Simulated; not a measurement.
# K2SO4 (Cmcm): V_K (site 2), q = +1

Aim: the structure, spin and electronic states of V_K (site 2) in K2SO4 (Cmcm) with charge +1. The model is a cell of 56 host atoms with 1 K taken out.

Program: an electronic-structure code. Level of theory: plane-wave PAW DFT, PBEsol; relaxation and single points of a defect supercell at fixed charge in a uniform background. Results are calculated unless marked as measured.

## 1. The starting structure

The cell holds 55 atoms: 15 K, 8 S and 32 O. Its edges and angles: a = 12.642 Å, b = 9.843 Å, c = 11.512 Å, α = 72.1°, β = 47.8°, γ = 60.1°. It derives from K2SO4 (space group Cmcm). Nearest the centre at fractional (0.565, 0.245, 0.767): O33 at 2.77 Å, O54 at 2.90 Å, O41 at 2.90 Å, O25 at 2.90 Å, O55 at 2.95 Å, O26 at 3.01 Å, O43 at 3.03 Å, S19 at 3.34 Å. The cell carries charge +1.

Screening for the image-charge correction: ε∞ = (2.29, 2.31, 2.28), ε0 = principal values (5.68, 6.17, 24.79), from a response run on this crystal (DFPT, PBEsol) at that run's own cell.

The cell's shortest repeat is 9.8 Å. The defect is built on the structure that the defect-free cell relaxes to from random displacements, which lies below the symmetric one at these k-points.

## 2. Relaxation, PBEsol

Each atom starts 0.05 Å or so off its site in a random direction. Forces are taken at one point at (¼, ¼, ¼). The cell holds 1 electron fewer than the neutral one, with a uniform background that keeps it neutral on the whole.

A first try with fixed occupations did not converge (100 cycles in all, 51 s). This run has a Fermi–Dirac width of 0.01 eV.

Contents of qp1.relax_smeared/input.yaml:

```yaml
crystal:
  lattice:
    - [-0.0129981, 9.88623342, 7.87992937]
    - [5.88527326, 0.0, 7.88951006]
    - [5.89827136, 9.88623342, 0.00958069]
  atoms:
    - { symbol: K, position: [0.06500684, 0.74455951, 0.26695278] }
    - { symbol: K, position: [0.01711969, 0.67345257, 0.81487616] }
    - { symbol: K, position: [0.51710267, 0.173522, 0.31488386] }
    - { symbol: K, position: [0.4947052, 0.81489221, 0.17331813] }
    - { symbol: K, position: [0.42341462, 0.76724636, 0.74451333] }
    - { symbol: K, position: [0.92338995, 0.26718904, 0.24454194] }
    - { symbol: K, position: [0.99455034, 0.31489303, 0.67339618] }
    - { symbol: K, position: [0.23294311, 0.26559663, 0.22291465] }
    - { symbol: K, position: [0.27846722, 0.22297917, 0.76566649] }
    - { symbol: K, position: [0.77848385, 0.72298958, 0.2657088] }
    - { symbol: K, position: [0.73292357, 0.76561218, 0.72289119] }
    - { symbol: K, position: [-0.02702793, 0.02851202, -0.01711634] }
    - { symbol: K, position: [0.01564339, -0.01714564, 0.52855312] }
    - { symbol: K, position: [0.51566846, 0.48288248, 0.028514] }
    - { symbol: K, position: [0.47289119, 0.52858888, 0.4829826] }
    - { symbol: S, position: [0.22540886, 0.54596953, 0.44243172] }
    - { symbol: S, position: [0.19242216, 0.53623605, 0.97542355] }
    - { symbol: S, position: [0.69243601, 0.03626541, 0.47539489] }
    - { symbol: S, position: [0.72537873, 0.04590748, 0.94248061] }
    - { symbol: S, position: [0.29590332, 0.97543178, 0.03623101] }
    - { symbol: S, position: [0.28626597, 0.94234337, 0.54591492] }
    - { symbol: S, position: [0.78623719, 0.44236255, 0.04593199] }
    - { symbol: S, position: [0.79591858, 0.47541962, 0.53625832] }
    - { symbol: O, position: [0.3374228, 0.6212442, 0.33930755] }
    - { symbol: O, position: [0.30425794, 0.49957476, 1.00270239] }
    - { symbol: O, position: [0.80424298, -0.00043262, 0.50272489] }
    - { symbol: O, position: [0.83740997, 0.12116826, 0.83924723] }
    - { symbol: O, position: [0.19295304, 1.00286883, 0.00016372] }
    - { symbol: O, position: [0.20199128, 0.83924857, 0.62166369] }
    - { symbol: O, position: [0.70199579, 0.33925866, 0.12152488] }
    - { symbol: O, position: [0.69299292, 0.50280441, 0.50017791] }
    - { symbol: O, position: [0.25009081, 0.05367027, 0.44295074] }
    - { symbol: O, position: [0.37144646, 0.08723149, 0.9518606] }
    - { symbol: O, position: [0.87135553, 0.58730931, 0.45196282] }
    - { symbol: O, position: [0.75013512, 0.55374507, 0.94293659] }
    - { symbol: O, position: [0.0892574, 0.45207237, 0.0872042] }
    - { symbol: O, position: [0.25238263, 0.44348939, 0.55446018] }
    - { symbol: O, position: [0.75239529, 0.94348574, 0.05449916] }
    - { symbol: O, position: [0.58923767, 0.95211959, 0.58714262] }
    - { symbol: O, position: [0.250461, 0.4474339, 0.34306931] }
    - { symbol: O, position: [0.28434893, 0.48656098, 0.81027589] }
    - { symbol: O, position: [0.78439499, 0.98660548, 0.31023585] }
    - { symbol: O, position: [0.7503567, 0.94731346, 0.84323147] }
    - { symbol: O, position: [0.19784884, 0.00027364, 0.20900104] }
    - { symbol: O, position: [0.23621721, 0.03486861, 0.6686586] }
    - { symbol: O, position: [0.73608885, 0.5348298, 0.16877936] }
    - { symbol: O, position: [0.69784988, 0.50019879, 0.70904453] }
    - { symbol: O, position: [0.45905446, 0.84290963, 0.44782145] }
    - { symbol: O, position: [0.41878673, 0.81029391, 0.98618847] }
    - { symbol: O, position: [0.91888691, 0.31032549, 0.48615805] }
    - { symbol: O, position: [0.9590277, 0.34294602, 0.94789529] }
    - { symbol: O, position: [0.09311446, 0.70908189, 0.00052093] }
    - { symbol: O, position: [0.06036969, 0.66905192, 0.53416664] }
    - { symbol: O, position: [0.56035045, 0.16900757, 0.0342306] }
    - { symbol: O, position: [0.59315379, 0.20911595, 0.50048621] }
  host:
    repeats: [1, 1, 1]
    atoms:
      - { symbol: K, position: [0.06500684, 0.74455951, 0.26695278] }
      - { symbol: K, position: [0.01711969, 0.67345257, 0.81487616] }
      # ... 54 more atoms of the perfect host
total_charge: 1
basis:
  ecutwfc: 420
  xc_grid: 2
hamiltonian:
  xc: pbesol
kpoints:
  mp_grid: { grid: [1, 1, 1], shift: [0.25, 0.25, 0.25] }
scf:
  occupations: { method: fermi_dirac, width: 0.01 }
  max_iter: 100
output:
  forces: true
  charged_corrections:
    epsilon: [2.29, 2.31, 2.28]
    static_epsilon: [[24.79, 0.0, 0.03], [0.0, 5.68, 0.0], [0.03, 0.0, 6.17]]
    defect_position: [0.564869, 0.244619, 0.767043]
relax:
  f_tol: 0.02
  max_steps: 80
  random_displacement: { amplitude: 0.05, seed: 7714 }
checkpoint:
  write: "../qp1.relax_smeared.run"
  compress: false
  write_wavefunctions: true
  write_every: 100000
```

The run is started by

```console
$ dft run input.yaml --threads 4 --pin off --max-ram 7536MiB --backend cpu --events-out ev --progress --plain --runs-dir out
```

Numbers of over 12 decimals in the logs are rounded to 6 here.

Output:

```text
[... repeated set-up lines and file paths are left out, and long positions are rounded to six places ...]
Engine: dft, aarch64-unknown-linux-gnu
Pseudopotentials: kind: paw
Pseudopotential: K, paw, valence charge 9, recommended cutoff 420 eV (normal), K.paw
Pseudopotential: S, paw, valence charge 6, recommended cutoff 420 eV (normal), S.paw
Pseudopotential: O, paw, valence charge 6, recommended cutoff 420 eV (normal), O.paw
Functional definition: PBEsol
  exchange = pbesol_x
  correlation = pbesol_c
Crystal: 55 atoms, lattice volume = 918.986 Å³
Basis set: ecut = 420 eV, 17985 PW (Γ), exchange–correlation on 180×144×160 points (8 copies of the dense FFT grid, shifted against one another)
Bands: 242, of which v1, the nominal top of the filled ones, is band 187 counted from 1 (186 counted from 0)
Symmetry: 1 space group operations
k-points: 1
Non-local potential: K, projectors of the file, l = 0: 3, l = 1: 2, l = 2: 2
Non-local potential: S, projectors of the file, l = 0: 2, l = 1: 2, l = 2: 2
Non-local potential: O, projectors of the file, l = 0: 2, l = 1: 2, l = 2: 1
PAW form: soft (Blöchl's): semilocal exchange-correlation on the pseudo side does not see the compensation charge
PAW frozen core: K, regenerated for the run's functional, and the local potential with it (the file was generated under x = pbe(κ = 0.804, μ = 0.219515), c = pbe(β = 0.066725))
PAW frozen core: S, regenerated for the run's functional, and the local potential with it (the file was generated under x = pbe(κ = 0.804, μ = 0.219515), c = pbe(β = 0.066725))
PAW frozen core: O, regenerated for the run's functional, and the local potential with it (the file was generated under x = pbe(κ = 0.804, μ = 0.219515), c = pbe(β = 0.066725))
PAW one-centre angular grid: K, 110 points (default); XC on 64 Gauss nodes
PAW one-centre angular grid: S, 110 points (default); XC on 64 Gauss nodes
PAW one-centre angular grid: O, 110 points (default); XC on 64 Gauss nodes
Initial density: superposition of atomic densities (neutral atoms scaled as one to the charged cell's electrons: chi_scale 0, normalization atom), corrected by the library's trained network
Initial wavefunctions: pseudopotential atomic-orbital guess
Functional: x = pbesol(κ = 0.804, μ = 0.123457), c = pbesol(β = 0.046)
SCF iter   1: F=—  HF=-47790.707604 eV  |F-HF|=—  |Δ(HF+E_count)|=         —  Δρ=1.99e-2  dr2=5.27e0  ethr=1.77e-3  ⟨swp⟩=7.0  Hψ=1172  notcnv=0  defer=33
preconditioner: auto → LDOS  [insulator: Δε(μ)=0.040 eV  Ē_g=16.289 eV  σ=0.010 eV  W_gap=0.75  n_scr=214 (ndim 8)  ℏωp=22.7 eV  f_vac=0.126  D(μ)=53.99/eV (n_scr^D=528)  ε∞_Penn≈2.9  β→1.0]
SCF iter   2: F=—  HF=-47790.198079 eV  |F-HF|=—  |Δ(HF+E_count)|=   5.10e-1  Δρ=1.73e-2  dr2=3.46e0  ethr=1.41e-3  ⟨swp⟩=2.0  Hψ=283  notcnv=0  defer=50
SCF iter   3: F=—  HF=-47790.243045 eV  |F-HF|=—  |Δ(HF+E_count)|=   4.50e-2  Δρ=1.18e-2  dr2=2.05e0  ethr=9.26e-4  ⟨swp⟩=2.0  Hψ=292  notcnv=0  defer=50
SCF iter   4: F=—  HF=-47790.194977 eV  |F-HF|=—  |Δ(HF+E_count)|=   4.81e-2  Δρ=1.03e-2  dr2=1.38e0  ethr=5.47e-4  ⟨swp⟩=2.0  Hψ=292  notcnv=0  defer=50
SCF iter   5: F=—  HF=-47790.228586 eV  |F-HF|=—  |Δ(HF+E_count)|=   3.36e-2  Δρ=2.48e-2  dr2=9.65e0  ethr=3.70e-4  ⟨swp⟩=2.0  Hψ=291  notcnv=0  defer=50  recentre
SCF iter   6: F=—  HF=-47790.199899 eV  |F-HF|=—  |Δ(HF+E_count)|=   2.87e-2  Δρ=9.01e-3  dr2=1.17e0  ethr=3.70e-4  ⟨swp⟩=2.0  Hψ=283  notcnv=0  defer=50
SCF iter   7: F=—  HF=-47790.204212 eV  |F-HF|=—  |Δ(HF+E_count)|=   4.31e-3  Δρ=1.87e-2  dr2=5.08e0  ethr=3.14e-4  ⟨swp⟩=2.0  Hψ=196  notcnv=0  defer=50  recentre
SCF iter   8: F=—  HF=-47790.193949 eV  |F-HF|=—  |Δ(HF+E_count)|=   1.03e-2  Δρ=1.58e-2  dr2=3.96e0  ethr=3.14e-4  ⟨swp⟩=1.0  Hψ=192  notcnv=0  defer=50
SCF iter   9: F=—  HF=-47790.185992 eV  |F-HF|=—  |Δ(HF+E_count)|=   7.96e-3  Δρ=1.32e-2  dr2=2.56e0  ethr=3.14e-4  ⟨swp⟩=1.0  Hψ=192  notcnv=0  defer=50
SCF iter  10: F=—  HF=-47790.182012 eV  |F-HF|=—  |Δ(HF+E_count)|=   3.98e-3  Δρ=1.20e-2  dr2=2.28e0  ethr=3.14e-4  ⟨swp⟩=1.0  Hψ=192  notcnv=0  defer=50
SCF iter  11: F=—  HF=-47790.167852 eV  |F-HF|=—  |Δ(HF+E_count)|=   1.42e-2  Δρ=8.30e-3  dr2=1.13e0  ethr=3.14e-4  ⟨swp⟩=1.0  Hψ=192  notcnv=0  defer=50
SCF iter  12: F=—  HF=-47790.161335 eV  |F-HF|=—  |Δ(HF+E_count)|=   6.52e-3  Δρ=5.18e-3  dr2=3.36e-1  ethr=3.03e-4  ⟨swp⟩=1.0  Hψ=192  notcnv=0  defer=50
SCF iter  13: F=—  HF=-47790.161245 eV  |F-HF|=—  |Δ(HF+E_count)|=   8.98e-5  Δρ=4.79e-3  dr2=2.55e-1  ethr=9.00e-5  ⟨swp⟩=2.0  Hψ=194  notcnv=0  defer=50
SCF iter  14: F=—  HF=-47790.156612 eV  |F-HF|=—  |Δ(HF+E_count)|=   4.63e-3  Δρ=3.20e-3  dr2=1.37e-1  ethr=6.81e-5  ⟨swp⟩=1.0  Hψ=192  notcnv=0  defer=50
SCF iter  15: F=—  HF=-47790.153931 eV  |F-HF|=—  |Δ(HF+E_count)|=   2.68e-3  Δρ=2.90e-3  dr2=1.26e-1  ethr=3.65e-5  ⟨swp⟩=1.0  Hψ=192  notcnv=0  defer=50
SCF iter  16: F=—  HF=-47790.151058 eV  |F-HF|=—  |Δ(HF+E_count)|=   2.87e-3  Δρ=1.46e-3  dr2=3.07e-2  ethr=3.37e-5  ⟨swp⟩=1.0  Hψ=279  notcnv=0  defer=50
SCF iter  17: F=—  HF=-47790.150412 eV  |F-HF|=—  |Δ(HF+E_count)|=   6.46e-4  Δρ=1.09e-3  dr2=1.71e-2  ethr=8.21e-6  ⟨swp⟩=1.0  Hψ=192  notcnv=0  defer=50
SCF iter  18: F=—  HF=-47790.150011 eV  |F-HF|=—  |Δ(HF+E_count)|=   4.01e-4  Δρ=9.12e-4  dr2=1.20e-2  ethr=4.58e-6  ⟨swp⟩=1.0  Hψ=192  notcnv=0  defer=50
SCF iter  19: F=—  HF=-47790.149619 eV  |F-HF|=—  |Δ(HF+E_count)|=   3.92e-4  Δρ=7.37e-4  dr2=6.89e-3  ethr=3.21e-6  ⟨swp⟩=1.0  Hψ=192  notcnv=0  defer=50
SCF iter  20: F=—  HF=-47790.148930 eV  |F-HF|=—  |Δ(HF+E_count)|=   6.89e-4  Δρ=6.69e-4  dr2=5.88e-3  ethr=1.84e-6  ⟨swp⟩=1.0  Hψ=192  notcnv=0  defer=50
SCF iter  21: F=—  HF=-47790.148711 eV  |F-HF|=—  |Δ(HF+E_count)|=   2.19e-4  Δρ=5.21e-4  dr2=3.85e-3  ethr=1.57e-6  ⟨swp⟩=1.0  Hψ=192  notcnv=0  defer=50
SCF iter  22: F=—  HF=-47790.148595 eV  |F-HF|=—  |Δ(HF+E_count)|=   1.16e-4  Δρ=4.83e-4  dr2=3.19e-3  ethr=1.03e-6  ⟨swp⟩=1.0  Hψ=192  notcnv=0  defer=50
SCF iter  23: F=—  HF=-47790.148503 eV  |F-HF|=—  |Δ(HF+E_count)|=   9.21e-5  Δρ=4.11e-4  dr2=2.32e-3  ethr=8.52e-7  ⟨swp⟩=2.0  Hψ=195  notcnv=0  defer=50
SCF iter  24: F=—  HF=-47790.148477 eV  |F-HF|=—  |Δ(HF+E_count)|=   2.51e-5  Δρ=2.22e-4  dr2=6.95e-4  ethr=6.20e-7  ⟨swp⟩=1.0  Hψ=192  notcnv=0  defer=50
SCF iter  25: F=—  HF=-47790.148463 eV  |F-HF|=—  |Δ(HF+E_count)|=   1.40e-5  Δρ=1.59e-4  dr2=3.42e-4  ethr=1.86e-7  ⟨swp⟩=2.0  Hψ=193  notcnv=0  defer=50
SCF iter  26: F=—  HF=-47790.148455 eV  |F-HF|=—  |Δ(HF+E_count)|=   8.38e-6  Δρ=1.40e-4  dr2=2.60e-4  ethr=9.15e-8  ⟨swp⟩=2.0  Hψ=193  notcnv=0  defer=50
[...]
SCF iter  33: F=-47790.148417 eV  HF=-47790.148424 eV  |F-HF|=7.19e-6  |Δ(HF+E_count)|=   4.85e-7  Δρ=2.49e-5  dr2=8.15e-6  ethr=2.67e-9  ⟨swp⟩=3.0  Hψ=601  notcnv=0
SCF 1 converged in 33 iterations: F = -47790.148417 eV  dr2 = 8.15e-6
  greatest PAW one-centre occupation: 0.986 electrons in one spin orbital (limit 2), on the K atom at site 7 (counted from 0), in its partial waves of l = 0
relax step   1: F+E_penalty+E_count = -47790.14841654 eV  Δ(F+E_penalty+E_count) = +0.000e0 eV  max|allowed force component| = 5.677e0 eV/Å  Δτ_max = 0.0000 Å  (33 SCF iters, dr2 threshold 1.00e-5 eV, accepted)
[... the SCF cycles and remarks between the steps are left out from here to the last step ...]
relax step   2: F+E_penalty+E_count = -47791.23763367 eV  Δ(F+E_penalty+E_count) = -1.089e0 eV  max|allowed force component| = 3.972e0 eV/Å  Δτ_max = 0.1949 Å  (24 SCF iters, dr2 threshold 1.00e-4 eV, accepted)
relax step   3: F+E_penalty+E_count = -47791.99408701 eV  Δ(F+E_penalty+E_count) = -7.565e-1 eV  max|allowed force component| = 4.686e-1 eV/Å  Δτ_max = 0.2000 Å  (14 SCF iters, dr2 threshold 1.00e-4 eV, accepted)
relax step   4: F+E_penalty+E_count = -47792.03648044 eV  Δ(F+E_penalty+E_count) = -4.239e-2 eV  max|allowed force component| = 5.142e-2 eV/Å  Δτ_max = 0.1404 Å  (14 SCF iters, dr2 threshold 1.37e-5 eV, accepted)
relax step   5: F+E_penalty+E_count = -47792.03022013 eV  Δ(F+E_penalty+E_count) = +6.260e-3 eV  max|allowed force component| = 1.246e-1 eV/Å  Δτ_max = 0.0938 Å  (20 SCF iters, rejected (line search))
relax step   6: F+E_penalty+E_count = -47792.04131884 eV  Δ(F+E_penalty+E_count) = -4.838e-3 eV  max|allowed force component| = 2.173e-2 eV/Å  Δτ_max = 0.0469 Å  (21 SCF iters, accepted)
relax step   7: F+E_penalty+E_count = -47792.04357121 eV  Δ(F+E_penalty+E_count) = -2.252e-3 eV  max|allowed force component| = 6.454e-2 eV/Å  Δτ_max = 0.0645 Å  (17 SCF iters, accepted)
relax step   8: F+E_penalty+E_count = -47792.04419054 eV  Δ(F+E_penalty+E_count) = -6.193e-4 eV  max|allowed force component| = 4.072e-2 eV/Å  Δτ_max = 0.0148 Å  (13 SCF iters, dr2 threshold 7.44e-7 eV, accepted)
relax step   9: F+E_penalty+E_count = -47792.04494275 eV  Δ(F+E_penalty+E_count) = -7.522e-4 eV  max|allowed force component| = 2.941e-2 eV/Å  Δτ_max = 0.0196 Å  (13 SCF iters, dr2 threshold 6.60e-7 eV, accepted)
relax step  10: F+E_penalty+E_count = -47792.04503877 eV  Δ(F+E_penalty+E_count) = -9.602e-5 eV  max|allowed force component| = 4.768e-2 eV/Å  Δτ_max = 0.0112 Å  (14 SCF iters, accepted)
relax step  11: F+E_penalty+E_count = -47792.04528586 eV  Δ(F+E_penalty+E_count) = -2.471e-4 eV  max|allowed force component| = 9.601e-3 eV/Å  Δτ_max = 0.0153 Å  (11 SCF iters, dr2 threshold 1.19e-6 eV, accepted)
iter 1 solved again at ethr=2.43e-10 eV; its pass at ethr=3.10e-3 eV (dr2=9.09e-7 eV) is discarded
SCF iter   1: F=—  HF=-47792.045299 eV  |F-HF|=—  |Δ(HF+E_count)|=         —  Δρ=8.17e-6  dr2=9.09e-7  ethr=2.43e-10  ⟨swp⟩=1.0  Hψ=674  notcnv=0  defer=50
SCF iter   2: F=—  HF=-47792.045287 eV  |F-HF|=—  |Δ(HF+E_count)|=   1.27e-5  Δρ=6.70e-6  dr2=6.07e-7  ethr=2.43e-10  ⟨swp⟩=2.0  Hψ=349  notcnv=0  defer=50
SCF iter   3: F=—  HF=-47792.045287 eV  |F-HF|=—  |Δ(HF+E_count)|=   2.06e-8  Δρ=6.54e-6  dr2=4.38e-7  ethr=1.62e-10  ⟨swp⟩=2.0  Hψ=193  notcnv=0  defer=50
SCF iter   4: F=-47792.045287 eV  HF=-47792.045287 eV  |F-HF|=5.62e-8  |Δ(HF+E_count)|=   6.68e-8  Δρ=2.63e-6  dr2=7.87e-8  ethr=2.67e-11  ⟨swp⟩=3.0  Hψ=785  notcnv=0
SCF 12 converged in 4 iterations: F = -47792.045287 eV  dr2 = 7.87e-8
relax step  12: F+E_penalty+E_count = -47792.04528650 eV  Δ(F+E_penalty+E_count) = -6.370e-7 eV  max|allowed force component| = 9.579e-3 eV/Å  Δτ_max = 0.0000 Å  (4 SCF iters, accepted)
NSCF: frozen V_eff on 1 k-points
the band table was solved once a step of the walk had ended and its energy, with any forces and stress, was formed, with the checks that follow a solve (1137 applications of the Hamiltonian). They found nothing against the state; [...]
SCF converged after 4 iterations
Free energy (F): -47792.045287 eV
Harris-Foulkes:  -47792.045287 eV  (|F-HF|=5.62e-8)
Internal energy: -47792.020446 eV  (E = F + TS)
E sigma→0 (E₀):  -47792.032866 eV
Entropy (-TS):   -0.024841 eV (-0.452 meV/atom)
Fermi energy:    2.602197 eV
--- Per-component energies (eV) ---
  E_band       = -2609.540445
  E_kinetic    = 10378.168975
  E_local      = -24950.691922  (includes V_loc(G=0)·N_el)
  E_nonlocal   = 1957.132213
  E_hartree    = 8902.118537
  E_xc         = -5113.782017
  E_vxc        = -6160.880160  (∫ρ·V_xc dr)
  E_paw        = -20985.475197  (= ΣΔE_a)
  E_vpaw       = -1637.584097  (= ΣTr[D̂ρ^β])
  E_aug_tail   = 0.077821  (compensation charges beyond the density's cutoff)
  E_ewald      = -17982.811941
  E_core_change = 3.243085  (= ΣΔE_core)
  E_smearing   = -0.024841  (= −TS)
  E_closure    = 0.000000  (closes the sum)
  E_deformation_potential = 11.965602  (in the stress; not in F)
  Σ components = -47792.045287   (vs F -47792.045287, Δ=0.00e0)
--- Forces (eV/Å), atoms counted from 1 ---
  atom   1  K     -0.00072831     0.00029736     0.00044058
  atom   2  K      0.00046238    -0.00038277    -0.00007331
  [... 16 atoms left out ...]
  atom  19  S      0.00091300     0.00348673     0.00785436
  [... 5 atoms left out ...]
  atom  25  O     -0.00094900    -0.00057697    -0.00081461
  atom  26  O     -0.00018721    -0.00252545    -0.00205558
  [... 4 atoms left out ...]
  atom  31  O     -0.00315548     0.00073371     0.00123696
  [... 1 atom left out ...]
  atom  33  O     -0.00123714    -0.00090163    -0.00256702
  [... 7 atoms left out ...]
  atom  41  O      0.00029275     0.00013290     0.00049040
  [... 1 atom left out ...]
  atom  43  O      0.00010732     0.00040475    -0.00121529
  [... 3 atoms left out ...]
  atom  47  O     -0.00162614     0.00006669     0.00474106
  [... 6 atoms left out ...]
  atom  54  O     -0.00065671    -0.00049302    -0.00107309
  atom  55  O     -0.00551297     0.00218282    -0.00309637
  max |Σ_I F_I| component: 1.73e-4 eV/Å
--- Charged-cell corrections in eV (Makov–Payne, q = +1.000 e, ε = [[24.790, 0.000, 0.030], [0.000, 5.680, 0.000], [0.030, 0.000, 6.170]]) ---
  F (periodic)     = -47792.045287  (uncorrected; the corrections below are reported, never added to it)
  E_corr1          = +0.201479  (monopole, q²α_M/2ε̄L, of the cell on which ε is isotropic)
  F Makov-Payne    = -47791.843807  (F + E_corr1; no measured alignment; for a localised charge, not one spread in a band: unchecked)
  no potential alignment in this run, which stands beside a crystal: run the host's input off dft write-host-input, and read the two finished runs by dft place-levels (neither reads a slab, a wire or a sheet, whose cell leaves a vacuum)
--- Band table (eV) ---
  k-point 0: bands = ["-24.8534", "-24.8348", "-24.8160", "-24.8076", [... 234 left out ...] "12.2352", "12.2749", "12.3104", "12.3677"]
--- Relaxed structure (12 steps of the walk, 11 accepted, 0 SCFs on fresh bases) ---
  F+E_penalty+E_count = -47792.04528650 eV   max|allowed force component| = 9.579e-3 eV/Å
  atoms:
    - { symbol: K, position: [0.078918, 0.744466, 0.256543] }
    - { symbol: K, position: [0.009893, 0.675846, 0.819194] }
    [... 16 atoms left out ...]
    - { symbol: S, position: [0.719685, 0.046986, 0.953477] }
    [... 5 atoms left out ...]
    - { symbol: O, position: [0.294539, 0.520719, 1.001641] }
    - { symbol: O, position: [0.815155, -0.000223, 0.480905] }
    [... 4 atoms left out ...]
    - { symbol: O, position: [0.706059, 0.507906, 0.491969] }
    [... 1 atom left out ...]
    - { symbol: O, position: [0.387286, 0.048620, 0.954728] }
    [... 7 atoms left out ...]
    - { symbol: O, position: [0.283286, 0.512829, 0.799341] }
    [... 1 atom left out ...]
    - { symbol: O, position: [0.757951, 0.944328, 0.847731] }
    [... 3 atoms left out ...]
    - { symbol: O, position: [0.723928, 0.521287, 0.686577] }
    [... 6 atoms left out ...]
    - { symbol: O, position: [0.549844, 0.153922, 0.055402] }
    - { symbol: O, position: [0.594388, 0.199672, 0.487258] }
```

Elapsed: 3.2 min, on 4 threads of Arm Neoverse V1, shared host; peak memory 1.6 GiB; 12 min of CPU time.

(Continued in part 2 of 2.)

[Logs are printed without paths, hosts, clocks, repeated set-up lines and the standing remarks that a program may print on its own settings, such as how far it seeks lower states.]

[Hosts, paths, dates, database ids (printed as entryN), source tags and the programs' standing remarks are cut or masked in the printed files.]

[A defect's name tells the site on which it was built; relaxed atoms can leave that site.]

[For some hosts the program warned that the k-mesh of the response run may be too coarse for force constants and the static dielectric constant; such warnings are not shown here.]
